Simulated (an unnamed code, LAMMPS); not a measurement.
**A ladder of settings on glassy 38BaO-62TiO2 (mol %) (110 atoms)**

Aim: see how far forces, energy, pressure and gap of glassy 38BaO-62TiO2 (mol %) (110 atoms) move when the settings change, and what each change costs. A setting counts as converged where the r.m.s. difference of forces stays under 1 % of the r.m.s. force.

Program: the unnamed code. Level of theory: Kohn-Sham DFT, PBE, PAW (set soft_2), plane waves. Results are calculated unless marked as measured.

Report form: the programs' logs are mostly left out.

### Step 1. The starting structure

The cell holds 110 atoms: 16 Ba, 26 Ti and 68 O. Its edges and angles: a = 11.808 Å, b = 11.808 Å, c = 11.808 Å, α = 90.0°, β = 90.0°, γ = 90.0°. 110 atoms (16 Ba, 26 Ti, 68 O) placed at random at 4.67 g/cm³, melted at 4000 K for 10 ps at fixed volume with the Morse and Coulomb pair potential with partial charges (Pedone, Malavasi, Menziani, Cormack and Segre, J. Phys. Chem. B 110, 11780 (2006)). Quenched from 4000 K to 300 K at 20 K/ps and fixed volume, held 10 ps at zero pressure, then minimised at fixed cell.

Limits known from the start: The quench rate of 20 K/ps is many orders above laboratory rates, so the cell is likely richer in defects and strain than a real sample. The starting topology of bonds comes from the classical model, and needn't be the one that DFT or experiment would give. The Brillouin zone is sampled at Γ only, in a cell whose shortest periodic width is 12 Å. No spin–orbit coupling is included, so levels derived from the heavy atoms are approximate.

### Step 2. How the cell was made

A classical potential supplies the starting structure, since it reaches far longer times than DFT.

This step: classical MD, Morse and Coulomb pair potential with partial charges (Pedone, Malavasi, Menziani, Cormack and Segre, J. Phys. Chem. B 110, 11780 (2006)) (LAMMPS 22 Jul 2025 - Update 4).

Contents of in.lmp:

```
# melt-quench of Ba16Ti26O68
units metal
atom_style charge
boundary p p p
region box block 0 11.7178 0 11.7178 0 11.7178
create_box 3 box
mass 1 137.3270   # Ba
mass 2 47.8670   # Ti
mass 3 15.9990   # O
create_atoms 1 random 16 364961 NULL overlap 1.5 maxtry 2000
create_atoms 2 random 26 364968 NULL overlap 1.5 maxtry 2000
create_atoms 3 random 68 364975 NULL overlap 1.5 maxtry 2000
pair_style hybrid/overlay pedone 5.5 coul/long 8.0
pair_coeff * * coul/long
pair_coeff 1 3 pedone 0.065011 1.547596 3.393410 5   # Ba-O
pair_coeff 2 3 pedone 0.024235 2.254703 2.708943 1   # Ti-O
pair_coeff 3 3 pedone 0.042395 1.379316 3.618701 22   # O-O
set type 1 charge 1.2
set type 2 charge 2.4
set type 3 charge -1.2
kspace_style pppm 1.0e-4
neigh_modify delay 0 every 1 check yes
thermo_style custom step time temp pe press density
thermo_modify norm yes
timestep 0.002
thermo 100
min_style cg
minimize 1e-4 1e-4 200 2000
reset_timestep 0
velocity all create 4000 364962 mom yes dist gaussian
fix lim all nve/limit 0.05
fix lan all langevin 4000 4000 0.2 364963 zero yes
thermo 500
run 1000 post no
# [... 10 lines left out ...]
thermo 1666
fix md all npt temp 300 300 0.2 iso 0 0 2
run 5000 post no
unfix md
thermo 100
min_style cg
minimize 0 1e-3 2000 20000
write_dump all custom glass.dump id type xs ys zs modify sort id
```

Launch:

```
$ lmp -in in.lmp -log none -nocite
```

### Step 3. Plane-wave single point

The first run fixes the reference, at a cutoff of 420 eV.

Contents of input.yaml:

```yaml
crystal:
  lattice:
    - [11.80797, 0.0, 0.0]
    - [0.0, 11.80797, 0.0]
    - [0.0, 0.0, 11.80797]
  atoms:
    - { symbol: Ba, position: [0.82589, 0.38798, 0.58967] }
    - { symbol: Ba, position: [0.477, 0.21936, 0.36962] }
    - { symbol: Ba, position: [0.7265, 0.97817, 0.60758] }
    - { symbol: Ba, position: [0.00835, 0.20094, 0.15562] }
    - { symbol: Ba, position: [0.3183, 0.72242, 0.32718] }
    - { symbol: Ba, position: [0.33178, 0.38392, 0.89268] }
    - { symbol: Ba, position: [0.27753, 0.88393, 0.8649] }
    - { symbol: Ba, position: [0.53554, 0.05563, 0.85779] }
    - { symbol: Ba, position: [0.83705, 0.68672, 0.67603] }
    - { symbol: Ba, position: [0.94195, 0.86596, 0.87447] }
    - { symbol: Ba, position: [0.64134, 0.41836, 0.87096] }
    - { symbol: Ba, position: [0.48381, 0.70943, 0.65554] }
    - { symbol: Ba, position: [0.27101, 0.1877, 0.66462] }
    - { symbol: Ba, position: [0.93357, 0.88149, 0.35484] }
    - { symbol: Ba, position: [0.23653, 0.40563, 0.2511] }
    - { symbol: Ba, position: [0.84653, 0.43383, 0.21518] }
    - { symbol: Ti, position: [0.14736, 0.82249, 0.57517] }
    - { symbol: Ti, position: [0.55006, 0.51083, 0.16527] }
    - { symbol: Ti, position: [0.40384, 0.96692, 0.54888] }
    - { symbol: Ti, position: [0.56097, 0.49845, 0.4483] }
    - { symbol: Ti, position: [0.99668, 0.38496, 0.89183] }
    - { symbol: Ti, position: [0.33314, 0.64445, 0.00879] }
    - { symbol: Ti, position: [0.82029, 0.16899, 0.85881] }
    - { symbol: Ti, position: [0.61071, 0.86232, 0.36873] }
    - { symbol: Ti, position: [0.32818, 0.15056, 0.06524] }
    - { symbol: Ti, position: [0.74792, 0.64424, 0.40498] }
    - { symbol: Ti, position: [0.04318, 0.56458, 0.45435] }
    - { symbol: Ti, position: [0.06351, 0.6394, 0.15198] }
    - { symbol: Ti, position: [0.58134, 0.23656, 0.62362] }
    - { symbol: Ti, position: [0.2975, 0.47071, 0.53849] }
    - { symbol: Ti, position: [0.78026, 0.71113, 0.11574] }
    - { symbol: Ti, position: [0.00231, 0.04578, 0.63761] }
    - { symbol: Ti, position: [0.61594, 0.75167, 0.88899] }
    - { symbol: Ti, position: [0.0078, 0.23776, 0.4547] }
    - { symbol: Ti, position: [0.47234, 0.89168, 0.11071] }
    - { symbol: Ti, position: [0.62189, 0.22521, 0.10005] }
    - { symbol: Ti, position: [0.12005, 0.14261, 0.89957] }
    - { symbol: Ti, position: [0.09235, 0.91075, 0.11587] }
    - { symbol: Ti, position: [0.7576, 0.1452, 0.35391] }
    - { symbol: Ti, position: [0.2263, 0.0814, 0.33211] }
    - { symbol: Ti, position: [0.14817, 0.58907, 0.75286] }
    - { symbol: Ti, position: [0.77764, 0.99104, 0.09861] }
    - { symbol: O, position: [0.42718, 0.5449, 0.51183] }
    - { symbol: O, position: [0.2865, 0.14199, 0.90297] }
    - { symbol: O, position: [0.10247, 0.0473, 0.77921] }
    - { symbol: O, position: [0.50084, 0.89535, 0.25714] }
    - { symbol: O, position: [0.05237, 0.56507, 0.62038] }
    - { symbol: O, position: [0.65616, 0.62349, 0.80693] }
    - { symbol: O, position: [0.12667, 0.97331, 0.55833] }
    - { symbol: O, position: [0.42715, 0.533, 0.072] }
    - { symbol: O, position: [0.74348, 0.79635, 0.45293] }
    - { symbol: O, position: [0.68179, 0.19973, 0.73996] }
    - { symbol: O, position: [0.8108, 0.67895, 0.26792] }
    - { symbol: O, position: [0.02711, 0.39275, 0.45728] }
    - { symbol: O, position: [0.82863, 0.08382, 0.21788] }
    - { symbol: O, position: [0.22338, 0.26659, 0.07239] }
    - { symbol: O, position: [0.68359, 0.00446, 0.37035] }
    - { symbol: O, position: [0.92716, 0.65228, 0.08559] }
    - { symbol: O, position: [0.96539, 0.1747, 0.9331] }
    - { symbol: O, position: [0.11812, 0.29606, 0.84806] }
    - { symbol: O, position: [0.63122, 0.06548, 0.10052] }
    - { symbol: O, position: [0.12437, 0.81708, 0.99912] }
    - { symbol: O, position: [0.12066, 0.18662, 0.36318] }
    - { symbol: O, position: [0.9819, 0.39644, 0.04052] }
    - { symbol: O, position: [0.1582, 0.74278, 0.70726] }
    - { symbol: O, position: [0.92459, 0.07359, 0.48636] }
    - { symbol: O, position: [0.46879, 0.22234, 0.05147] }
    - { symbol: O, position: [0.07931, 0.73706, 0.47062] }
    - { symbol: O, position: [0.57219, 0.36746, 0.53418] }
    - { symbol: O, position: [0.58202, 0.70321, 0.34955] }
    - { symbol: O, position: [0.32477, 0.04107, 0.43782] }
    - { symbol: O, position: [0.52207, 0.88886, 0.49548] }
    - { symbol: O, position: [0.63117, 0.84906, 0.76936] }
    - { symbol: O, position: [0.78905, 0.02583, 0.94266] }
    - { symbol: O, position: [0.73358, 0.85666, 0.16261] }
    - { symbol: O, position: [0.1469, 0.98642, 0.24687] }
    - { symbol: O, position: [0.37171, 0.76855, 0.09907] }
    - { symbol: O, position: [0.72359, 0.23313, 0.97877] }
    [... 26 atom lines left out ...]
    - { symbol: O, position: [0.68745, 0.49731, 0.3541] }
    - { symbol: O, position: [0.88425, 0.58847, 0.46395] }
    - { symbol: O, position: [0.66084, 0.58952, 0.53645] }
    - { symbol: O, position: [0.13112, 0.04415, 0.02662] }
    - { symbol: O, position: [0.24924, 0.60898, 0.88144] }
    - { symbol: O, position: [0.47934, 0.29386, 0.73282] }
kpoints:
  mp_grid: { grid: [1, 1, 1] }
hamiltonian:
  xc: pbe
scf:
  occupations: { method: gaussian, width: 0.05 }
output:
  forces: true
  stress: true
  populations: intrinsic
  dos:
    method: { smearing: { sigma: 0.08 } }
    de: 0.1
    projected: { site_lists: { Ba: [Ba], O: [O], Ti: [Ti] } }
  eigenvalues: true
  write_density: true
  write_potential: true
  volumetric_format: npy
```

Launch:

```
$ dft run input.yaml --threads 4 --pin off --max-ram 8192MiB --backend cpu --events-out ev --progress --plain --runs-dir out
```

Run time: 51 s. Hardware: 4 threads of Intel Xeon Platinum 8259CL at 2.50GHz (Skylake/Cascade Lake), shared host; peak memory 2.7 GiB.

Numbers from this run:

| Quantity | Value |
| --- | --- |
| free energy | -198925.3374 eV |
| free energy per atom | -1808.4122 eV/atom |
| SCF cycles | 12 |
| pressure | 2.763 GPa |
| r.m.s. force component | 0.6853 eV/Å |
| longest force | 2.563 eV/Å |
| Fermi energy | 8.842 eV |
| gap (highest filled to lowest empty level) | 2.393 eV |

The r.m.s. force component of 0.69 eV/Å and the pressure of 2.8 GPa set the scale for the differences below.

### Step 4. Accuracy high

The program's preset is set to high. The cutoff stays at 420 eV, so this doesn't test the plane-wave basis.

input.yaml, the sections that differ from step 3:

```yaml
output:
  forces: true
  stress: true
  populations: true
  dos:
    method: { smearing: { sigma: 0.1 } }
    de: 0.1
    projected: { site_lists: { Ba: [Ba], O: [O], Ti: [Ti] } }
  eigenvalues: true
accuracy: high
# crystal, kpoints, hamiltonian, scf: as in step 3
```

Run time: 55 s. Hardware: 4 threads; peak memory 2.8 GiB.

Forces differ from the reference by 0.008 meV/Å r.m.s., 0.0012 % of their size, well within a tolerance of 1 %.

### Step 5. RPW86 exchange with PBE correlation+rVV10

The model changes to rPW86 exchange with PBE correlation+rVV10: the semilocal functional is swapped along with the treatment of dispersion, so the differences belong to both.

This step: Kohn-Sham DFT, rPW86 exchange with PBE correlation+rVV10, PAW (set soft_2), plane waves (unnamed code).

Edit input.yaml of step 4 so:

```diff
@@ -10,3 +10,4 @@
 hamiltonian:
-  xc: pbe
+  xc: { exchange: rpw86, correlation: pbe }
+  dispersion: rvv10
 scf:
@@ -16,3 +17,3 @@
   stress: true
-  populations: true
+  populations: intrinsic
   dos:
@@ -22,2 +23 @@
   eigenvalues: true
-accuracy: high
```

Run time: 74 s. Hardware: 4 threads; peak memory 3.1 GiB.

Keys that differ from the reference: hamiltonian.dispersion = "rvv10", hamiltonian.xc removed, hamiltonian.xc.correlation = "pbe" and hamiltonian.xc.exchange = "rpw86".

Forces differ from the reference by 92 meV/Å r.m.s., 13 % of their size; the pressure by +0.70 GPa and the gap by -0.019 eV. It took 74 s and 12 cycles; the reference's time can't be set against it, since the two runs asked for unlike analyses.

### Step 6. Cutoff 300 eV

A lower cutoff means fewer plane waves; the question is what that does to the forces. It goes from 420 to 300 eV.

This step: Kohn-Sham DFT, PBE, PAW (set soft_2), plane waves (unnamed code).

input.yaml, the sections that differ from step 5:

```yaml
hamiltonian:
  xc: pbe
output:
  forces: true
  stress: true
  populations: true
  dos:
    method: { smearing: { sigma: 0.1 } }
    de: 0.1
    projected: { site_lists: { Ba: [Ba], O: [O], Ti: [Ti] } }
  eigenvalues: true
basis:
  ecutwfc: "300 eV"
# crystal, kpoints, scf: as in step 5
```

The job ended after 32 s (4 threads; peak memory 1.9 GiB).

The program notes that the cutoff lies under the one recommended for these potentials.

Forces differ from the reference by 64 meV/Å r.m.s., 9.3 % of their size, far over a tolerance of 1 %; the energy by +298 meV/atom, the pressure by -1.1 GPa and the gap by -0.014 eV. The setting is coarser than the default on purpose.

### Step 7. Functional r2SCAN (500 eV)

The meta-GGA r2SCAN uses the kinetic energy density as well as the density and its gradient. Besides, the cutoff goes from 420 to 500 eV.

This step: Kohn-Sham DFT, r2SCAN, PAW (set soft_2), plane waves (unnamed code).

input.yaml, the sections that differ from step 6:

```yaml
hamiltonian:
  xc: r2scan
output:
  forces: true
  stress: true
  populations: true
  dos:
    method: { smearing: { sigma: 0.08 } }
    de: 0.1
    projected: { site_lists: { Ba: [Ba], O: [O], Ti: [Ti] } }
  eigenvalues: true
# crystal, kpoints, scf: as in step 6
# basis: removed
```

It took 94 s on 4 threads; peak memory 5.2 GiB; 5.9 min of CPU time.

Forces differ from the reference by 70 meV/Å r.m.s., 10 % of their size; the pressure by -2.9 GPa and the gap by +0.31 eV. It took 94 s and 12 cycles; the reference's time can't be set against it, since the two runs asked for unlike analyses.

### Step 8. Support functions low

The cell is solved in localised support functions.

This step: Kohn-Sham DFT, PBE, PAW (set soft_2), localised support functions (low) (unnamed code).

input.yaml, the sections that differ from step 7:

```yaml
hamiltonian:
  xc: pbe
scf:
  occupations: { method: gaussian, width: 0.05 }
  eigensolver: { kind: { support_functions: { accuracy: low } } }
  max_iter: 150
output:
  forces: true
  stress: true
  populations: true
  dos:
    method: { smearing: { sigma: 0.1 } }
    de: 0.1
    projected: { site_lists: { Ba: [Ba], O: [O], Ti: [Ti] } }
  eigenvalues: true
# crystal, kpoints: as in step 7
```

Elapsed: 5.8 min, on 4 threads; peak memory 5.3 GiB.

The program notes that the band table was not solved further than the SCF left it and it switched symmetry off.

Keys that differ from the reference: support_functions.accuracy = "low" and scf.max_iter = 150.

Forces differ from the reference by 1.1 meV/Å r.m.s., 0.16 % of their size, well within a tolerance of 1 %; the energy by -4.9 meV/atom. It took 5.8 min and 13 cycles; the reference's time can't be set against it, since the two runs asked for unlike analyses. The two runs also began from different starting densities, which bears on cycles and time.

### Step 9. Functional RPBE

This functional strengthens the gradient correction of exchange, which tends to weaken binding against PBE.

This step: Kohn-Sham DFT, RPBE, PAW (set soft_2), plane waves (unnamed code).

input.yaml, the sections that differ from step 8:

```yaml
hamiltonian:
  xc: rpbe
scf:
  occupations: { method: gaussian, width: 0.05 }
output:
  forces: true
  stress: true
  populations: intrinsic
  dos:
    method: { smearing: { sigma: 0.1 } }
    de: 0.1
    projected: { site_lists: { Ba: [Ba], O: [O], Ti: [Ti] } }
  eigenvalues: true
# crystal, kpoints: as in step 8
```

The job ended after 47 s (4 threads; peak memory 2.7 GiB).

Forces differ from the reference by 52 meV/Å r.m.s., 7.6 % of their size; the pressure by +3.5 GPa and the gap by +0.026 eV.

### Step 10. Another try, on a changed input

The input is spoilt on purpose; the run shows how that looks.

This step: Kohn-Sham DFT, scan0x, PAW (set soft_2), plane waves (unnamed code).

input.yaml, the sections that differ from step 9:

```yaml
hamiltonian:
  xc: scan0x
scf:
  occupations: { method: gaussian, width: 0.05 }
  max_iter: 80
output:
  forces: true
# crystal, kpoints: as in step 9
```

It took 0.03 s on 4 threads; peak memory 0.028 GiB.

The run ended with an error.

The program's message: “Error: YAML parse error: error: line 120 column 7: hamiltonian.xc: unknown variant `scan0x`, expected one of `lda`, `lda-pw`, `pw92`, `pbe`, `pbesol`, `rpbe`, `revpbe`, `blyp`, `pbe0`, `revpbe0`, `b3l …”

The fault in the input: an unknown functional (hamiltonian.xc = "scan0x"). The fix is to type the functional by a name that the program lists.

### Step 11. All settings compared

Differences are against the plane-wave reference (Kohn-Sham DFT, PBE, PAW (set soft_2), plane waves), whose r.m.s. force component is 0.685 eV/Å. Energies are set beside the reference only for runs with its functional, potentials and electron count. The program adds a Pulay correction for the finite basis to its stress, so pressure follows the cutoff otherwise than in a code without one. Times are for 4 threads of Intel Xeon Platinum 8259CL at 2.50GHz (Skylake/Cascade Lake), shared host. The reference's time includes grids, which some other runs skip.

```csv
run,"Δ force, r.m.s. (meV/Å)",share of r.m.s. force (%),Δ energy (meV/atom),Δ pressure (GPa),Δ gap (eV),cycles,time,host memory (GiB)
reference,-,-,-,-,-,12,51 s,2.7
accuracy high,0.008,0.0012,0,0,0,16,55 s,2.8
rPW86 exchange with PBE correlation+rVV10,92.2,13.4,-,0.699,-0.0194,12,74 s,3.1
cutoff 300 eV,64.0,9.34,298,-1.06,-0.0139,12,32 s,1.9
functional r2SCAN (500 eV),69.7,10.2,-,-2.94,0.314,12,94 s,5.2
support functions low,1.11,0.163,-4.89,-0.0042,-2.0e-4,13,5.8 min,5.3
functional RPBE,52.4,7.64,-,3.52,0.0261,12,47 s,2.7
```

[end of part 1 of 2]

[Logs are printed without paths, hosts, clocks, repeated set-up lines and the standing remarks that a program may print on its own settings, such as how far it seeks lower states.]

[Hosts, paths, dates, database ids (printed as entryN), source tags and the programs' standing remarks are cut or masked in the printed files.]
